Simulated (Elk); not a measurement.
# NiS: which magnetic order is lowest, part 2 of 2

Does NiS prefer parallel or opposed moments, or none?

Elk 11.2.3 (patched build); PBE with U = 6.00 eV on Ni d (around mean field); all-electron APW+lo, Dirac cores, scalar-relativistic bands.

So far. Step 2 (Start 1: ferro ++): After 28 cycles the largest moment stands at 1.63 μB.

## Step 3: Start 2: antiferro +-

Another pattern of signs weighs the neighbour shells otherwise.

File elk.in:

```
tasks
  0

xctype
  20

rgkmax
  7.0

nempty
  12

swidth
  0.002

reducebf
  0.6

epsengy
  1e-05

maxscl
  100

lmaxi
  3

spinpol
  .true.

sppath
  './'

avec
  6.51124033501 0.00000000000 0.00000000000
  -3.25562016751 5.63889954030 0.00000000000
  0.00000000000 0.00000000000 10.21396970360

atoms
  2
  'Ni.in'
  2
  0.0000000000 0.0000000000 0.0000000000   0.000000 0.000000 -0.200000
  0.0000000000 0.0000000000 0.5000000000   0.000000 0.000000 0.200000
  'S.in'
  2
  0.3333333333 0.6666666667 0.2750000000   0.000000 0.000000 0.000000
  0.6666666667 0.3333333333 0.7750000000   0.000000 0.000000 0.000000

ngridk
  6 6 6

dft+u
  2 1
  1 2 0.220496 0.000000
```

On the command line:

```
$ OMP_NUM_THREADS=4 elk
```

Numbers of over 12 decimals in the logs are rounded to 6 here.

What it wrote:

```text
Warning(gndstate): core states of species 1 leak from the muffin-tin :   0.5318087443E-03
Warning(gndstate): core states of species 2 leak from the muffin-tin :   0.1544906669E-03
Warning(gndstate): forces or DFT+U at lmaxo under 8 : 6
  [figures from our tests cut]: type lmaxo 8 and lmaxapw 10

--- INFO.OUT ---
┌─────────────────────────┐
│ Elk code version 11.2.3 │
└─────────────────────────┘

All units are atomic (Hartree, Bohr, etc.)

┌─────────────────────────────────────────────────┐
│ Ground-state run starting from atomic densities │
└─────────────────────────────────────────────────┘

Lattice vectors :
   6.511240335       0.000000000       0.000000000
  -3.255620168       5.638899540       0.000000000
   0.000000000       0.000000000       10.21396970

Species : 1 (Ni)
 parameters loaded from : Ni.in
 name : nickel
 nuclear charge    :   -28.00000000
 electronic charge :    28.00000000
 atomic mass :    106991.5231
 muffin-tin radius :    2.272737669
 number of radial points in muffin-tin :    993
 inner part over the whole radius :   0.9947310523E-02
 number on inner part of muffin-tin    :    700
 approximate nuclear radius :   0.7325707712E-04
 number of mesh points to nuclear radius :    336
 atomic positions (lattice), magnetic fields (Cartesian) :
  1 :   0.00000000  0.00000000  0.00000000    0.00000000  0.00000000 -0.20000000
  2 :   0.00000000  0.00000000  0.50000000    0.00000000  0.00000000  0.20000000

Species : 2 (S)
 parameters loaded from : S.in
 name : sulphur
 nuclear charge    :   -16.00000000
 electronic charge :    16.00000000
 atomic mass :    58450.91931
 muffin-tin radius :    2.083342863
 number of radial points in muffin-tin :    793
 inner part over the whole radius :   0.9862858548E-02
 number on inner part of muffin-tin    :    553
 approximate nuclear radius :   0.6195814986E-04
 number of mesh points to nuclear radius :    251
 atomic positions (lattice), magnetic fields (Cartesian) :
  1 :   0.33333333  0.66666667  0.27500000    0.00000000  0.00000000  0.00000000
  2 :   0.66666667  0.33333333  0.77500000    0.00000000  0.00000000  0.00000000

Total number of atoms per unit cell :    4
Total muffin-tin volume :    174.1014044
 ratio of muffin-tin to unit cell volume :   0.4642475555

Spin treatment :
 spin-polarised
 global magnetic field (Cartesian) :    0.000000000       0.000000000       0.000000000
 collinear magnetisation in z-direction

Number of Bravais lattice symmetries :   24
Number of crystal symmetries         :   12
Crystal has no inversion symmetry
Complex Hermitian eigensolver will be used

k-point grid :      6     6     6
k-point offset :    0.000000000       0.000000000       0.000000000
k-point set is reduced with full crystal symmetry group
Total number of k-points :       42

Muffin-tin radius times maximum |G+k| :    7.000000000
 using average radius
Maximum |G+k| for APW functions       :    3.213898342
Maximum (1/2)|G+k|²                   :    5.164571275
Maximum |G| for potential and density :    12.00000000
Constant for pseudocharge density :    7
 order of it for each species :   14  14
 order of it for pair densities of each species (exact exchange by exxq0 0: 14) :   11   8
Radial integration step length :    1

G-vector grid sizes :     25    25    40
Number of G-vectors :    10959

Maximum angular momentum used for
 APW functions            :    8
 outer part of muffin-tin :    6
 inner part of muffin-tin :    3

Number of empty states         :     48
Total number of valence states :    142
Total number of core states    :     44

Third-order local-orbitals added for an l without core states : T
Total number of local-orbitals :     54

Exchange-correlation functional :     20     0     0
 Perdew-Burke-Ernzerhof, Phys. Rev. Lett. 77, 3865 (1996)
 gradient requirement :    1
 generalised gradient approximation (GGA)

DFT+U calculation
 around mean field (AMF)
 see Phys. Rev. B 49, 14211 (1994)
 species : 1 (Ni), l = 2, U =   0.22049600, J =   0.00000000

Smearing type :    3
 Fermi-Dirac
Smearing width :   0.2000000000E-02
Effective electronic temperature (K) :    631.5500496

Mixing type :    3
 Broyden mixing, J. Phys. A: Math. Gen. 17, L317 (1984)

Kohn-Sham potential initialised from atomic data

┌──────────────────────────────┐
│ Self-consistent loop started │
└──────────────────────────────┘

┌─────────────────┐
│ Loop number : 1 │
└─────────────────┘

Energies :
 Fermi                       :     0.144449
 sum of occupied eigenvalues :     -2204.9830570386
 electron kinetic            :      3896.3711353047
 core electron kinetic       :      3548.6938234971
 Coulomb                     :     -7558.2495198585
 Coulomb potential           :     -5847.9120961856
 nuclear-nuclear             :     -624.88186899060
 electron-nuclear            :     -8036.7979229697
 Hartree                     :      1103.4302721018
 Madelung                    :     -4634.2934717658
 xc potential                :     -253.30210768113
 xc effective B-field        :    -0.70650957488609E-01
 external B-field            :      0.000000
 exchange                    :     -175.05858970171
 correlation                 :     -3.966440
 DFT+U                       :     0.33192037282788E-01
 electron entropic           :    -0.51493849863987E-03
 total energy                :     -3840.8707366835
 (external B-field energy excluded from total)

Density of states at Fermi energy :    37.30092414
 (states/Hartree/unit cell)

Estimated indirect band gap :   0.3376147833E-02
 from k-point 23 to k-point 22
Estimated direct band gap   :   0.9519832593E-02
 at k-point 7

Charges :
 core                        :    44.00000000
 valence                     :    44.00000000
 interstitial                :    5.651323767
 muffin-tins (core leakage)
  species : 1 (Ni)
   atom 1                    :    27.13156328     (  0.5309636627E-03)
   atom 2                    :    27.13156328     (  0.5309636627E-03)
  species : 2 (S)
   atom 1                    :    14.04277484     (  0.1534701691E-03)
   atom 2                    :    14.04277484     (  0.1534701691E-03)
 total in muffin-tins        :    82.34867623
 total calculated charge     :    87.99714141
 total charge                :    88.00000000
 error                       :   0.2858590038E-02

Moments :
 interstitial                :   0.1005835260E-16
 muffin-tins
  species : 1 (Ni)
   atom 1                    :    1.072864711
   atom 2                    :   -1.072864711
  species : 2 (S)
   atom 1                    :  -0.4298241418E-01
   atom 2                    :   0.4298241418E-01
 total in muffin-tins        :  -0.4232725281E-15
 total moment                :  -0.4132141755E-15

[... earlier loops left out ...]

┌──────────────────┐
│ Loop number : 26 │
└──────────────────┘

Energies :
 Fermi                       :     0.308693
 sum of occupied eigenvalues :     -2193.0573919738
 electron kinetic            :      3892.1842049425
 core electron kinetic       :      3548.2762584772
 Coulomb                     :     -7553.8765569049
 Coulomb potential           :     -5853.5273711520
 nuclear-nuclear             :     -624.88186899060
 electron-nuclear            :     -8022.2983202064
 Hartree                     :      1093.3036322921
 Madelung                    :     -4627.1128713289
 xc potential                :     -231.55594690489
 xc effective B-field        :    -0.158279
 external B-field            :      0.000000
 exchange                    :     -174.65595647803
 correlation                 :     -3.952612
 DFT+U                       :     0.131759
 electron entropic           :    -0.28404912679354E-08
 total energy                :     -3840.1691613226
 (external B-field energy excluded from total)

Density of states at Fermi energy :   0.4346782406E-04
 (states/Hartree/unit cell)

Estimated indirect band gap :   0.5810462691E-01
 from k-point 22 to k-point 26
Estimated direct band gap   :   0.7223957028E-01
 at k-point 23

Charges :
 core                        :    44.00000000
 valence                     :    44.00000000
 interstitial                :    5.794282468
 muffin-tins (core leakage)
  species : 1 (Ni)
   atom 1                    :    26.81702614     (  0.5318087443E-03)
   atom 2                    :    26.81702614     (  0.5318087443E-03)
  species : 2 (S)
   atom 1                    :    14.28583263     (  0.1544906669E-03)
   atom 2                    :    14.28583263     (  0.1544906669E-03)
 total in muffin-tins        :    82.20571753
 total calculated charge     :    87.99719827
 total charge                :    88.00000000
 error                       :   0.2801728424E-02

Moments :
 interstitial                :  -0.2913465517E-15
 muffin-tins
  species : 1 (Ni)
   atom 1                    :    1.433882174
   atom 2                    :   -1.433882174
  species : 2 (S)
   atom 1                    :  -0.1478720659E-01
   atom 2                    :   0.1478720659E-01
 total in muffin-tins        :  -0.2203098814E-15
 total moment                :  -0.5116564331E-15

┌──────────────────────────────┐
│ Self-consistent loop stopped │
└──────────────────────────────┘

Warning : core states of species 1 leak from the muffin-tin :   0.5318087443E-03

Warning : core states of species 2 leak from the muffin-tin :   0.1544906669E-03

Warning : forces or DFT+U at lmaxo under 8 : 6

Wrote STATE.OUT
```

Wall time 4 min (4 threads of Arm Neoverse V1, shared host); peak memory 0.29 GiB; 15 min of CPU time.

Spin moment in the muffin-tin sphere by atom:

| atom | spin moment in the muffin-tin sphere (μB) |
| --- | --- |
| Ni1 | 1.43 |
| Ni2 | -1.43 |
| S3 | -0.01 |
| S4 | 0.01 |

This step gave:

| Quantity | Value |
| --- | --- |
| density of states at the Fermi level | 1.60e-6 states/eV/cell |
| moment between the spheres | 0 μB |
| magnetization | 0 μB |
| final state | antiferromagnetic |

It lies 207 meV a seeded atom under the first start, and its largest moment is 1.43 μB against 1.63 μB.

## Step 4: Start 3: no spin polarisation

A run without seeds gives the energy of the state without moments.

Changes to elk.in since step 3:

```diff
@@ -15,5 +15,2 @@
 
-reducebf
-  0.6
-
 epsengy
@@ -26,5 +23,2 @@
   3
-
-spinpol
-  .true.
 
@@ -42,4 +36,4 @@
   2
-  0.0000000000 0.0000000000 0.0000000000   0.000000 0.000000 -0.200000
-  0.0000000000 0.0000000000 0.5000000000   0.000000 0.000000 0.200000
+  0.0000000000 0.0000000000 0.0000000000   0.000000 0.000000 0.000000
+  0.0000000000 0.0000000000 0.5000000000   0.000000 0.000000 0.000000
   'S.in'
```

On the command line:

```
$ OMP_NUM_THREADS=4 elk
```

What it wrote:

```text
Warning(gndstate): core states of species 1 leak from the muffin-tin :   0.5478197093E-03
Warning(gndstate): core states of species 2 leak from the muffin-tin :   0.1517942788E-03
Warning(gndstate): forces or DFT+U at lmaxo under 8 : 6
  [figures from our tests cut]: type lmaxo 8 and lmaxapw 10

--- INFO.OUT ---
┌─────────────────────────┐
│ Elk code version 11.2.3 │
└─────────────────────────┘

All units are atomic (Hartree, Bohr, etc.)

┌─────────────────────────────────────────────────┐
[...]
atom 1                    :    14.18577242     (  0.1517942788E-03)
   atom 2                    :    14.18577242     (  0.1517942788E-03)
 total in muffin-tins        :    82.27624799
 total calculated charge     :    87.99703534
 total charge                :    88.00000000
 error                       :   0.2964661091E-02

┌──────────────────────────────┐
│ Self-consistent loop stopped │
└──────────────────────────────┘

Warning : core states of species 1 leak from the muffin-tin :   0.5478197093E-03

Warning : core states of species 2 leak from the muffin-tin :   0.1517942788E-03

Warning : forces or DFT+U at lmaxo under 8 : 6

Wrote STATE.OUT

[key lines of the parts left out:]
total energy                :     -3840.1085022375
```

The job ended after 58 s (4 threads; peak memory 0.26 GiB).

This step gave:

```
density of states at the Fermi level : 3.115 states/eV/cell
final state                          : non-magnetic (no spin polarisation)
```

It lies 619 meV a seeded atom over the first start.

## Step 5: Energies of the orders

These are free energies at a smearing of 0.0544 eV, so its entropy term is in the differences. They are divided by the number of seeded atoms, so that cells of unlike size compare.

Orders:

| start | final state | typed order kept | energy over the lowest (meV a seeded atom) | largest sphere moment (μB) | net moment (μB a primitive cell) | DOS at the Fermi level (states/eV a primitive cell) | mesh matched | CPU time (s) |
| --- | --- | --- | --- | --- | --- | --- | --- | --- |
| ferro ++ | ferromagnetic | yes | 206.7 | 1.63 | 3.995 | 0.08492 | yes | 977.1 |
| antiferro +- | antiferromagnetic | yes | 0 | 1.434 | 0 | 0 | yes | 907.3 |
| no spin polarisation | non-magnetic | - | 825.3 | 0 | 0 | 3.115 | yes | 220.7 |

## Step 6: Summary of results

* moments, largest by run: 1.63, 1.43, 0 μB
* spread of the energies: 825 meV a seeded atom

In words: No order can be named lowest. Under a U these runs may have ended in unlike orbital states: their energies lie far apart for exchange between like ions, or the runs differ in kind. The occupations were not compared, so the differences can't be taken as exchange energies. With a GGA and lmaxo under 10 this build's totals carry angular errors that reach some ten meV an atom in oxides, so smaller differences are in doubt.

[Logs and program files are shortened in this print: banners, set-up blocks, solver, clock and traceback lines can be left out without a mark of their own.]

[Logs are printed without paths, hosts, clocks, repeated set-up lines and the standing remarks that a program may print on its own settings, such as how far it seeks lower states.]

[Hosts, paths, dates, database ids (printed as entryN), source tags and the programs' standing remarks are cut or masked in the printed files.]

[Where a cell is said to come from a database of computed structures, the database is the Materials Project.]
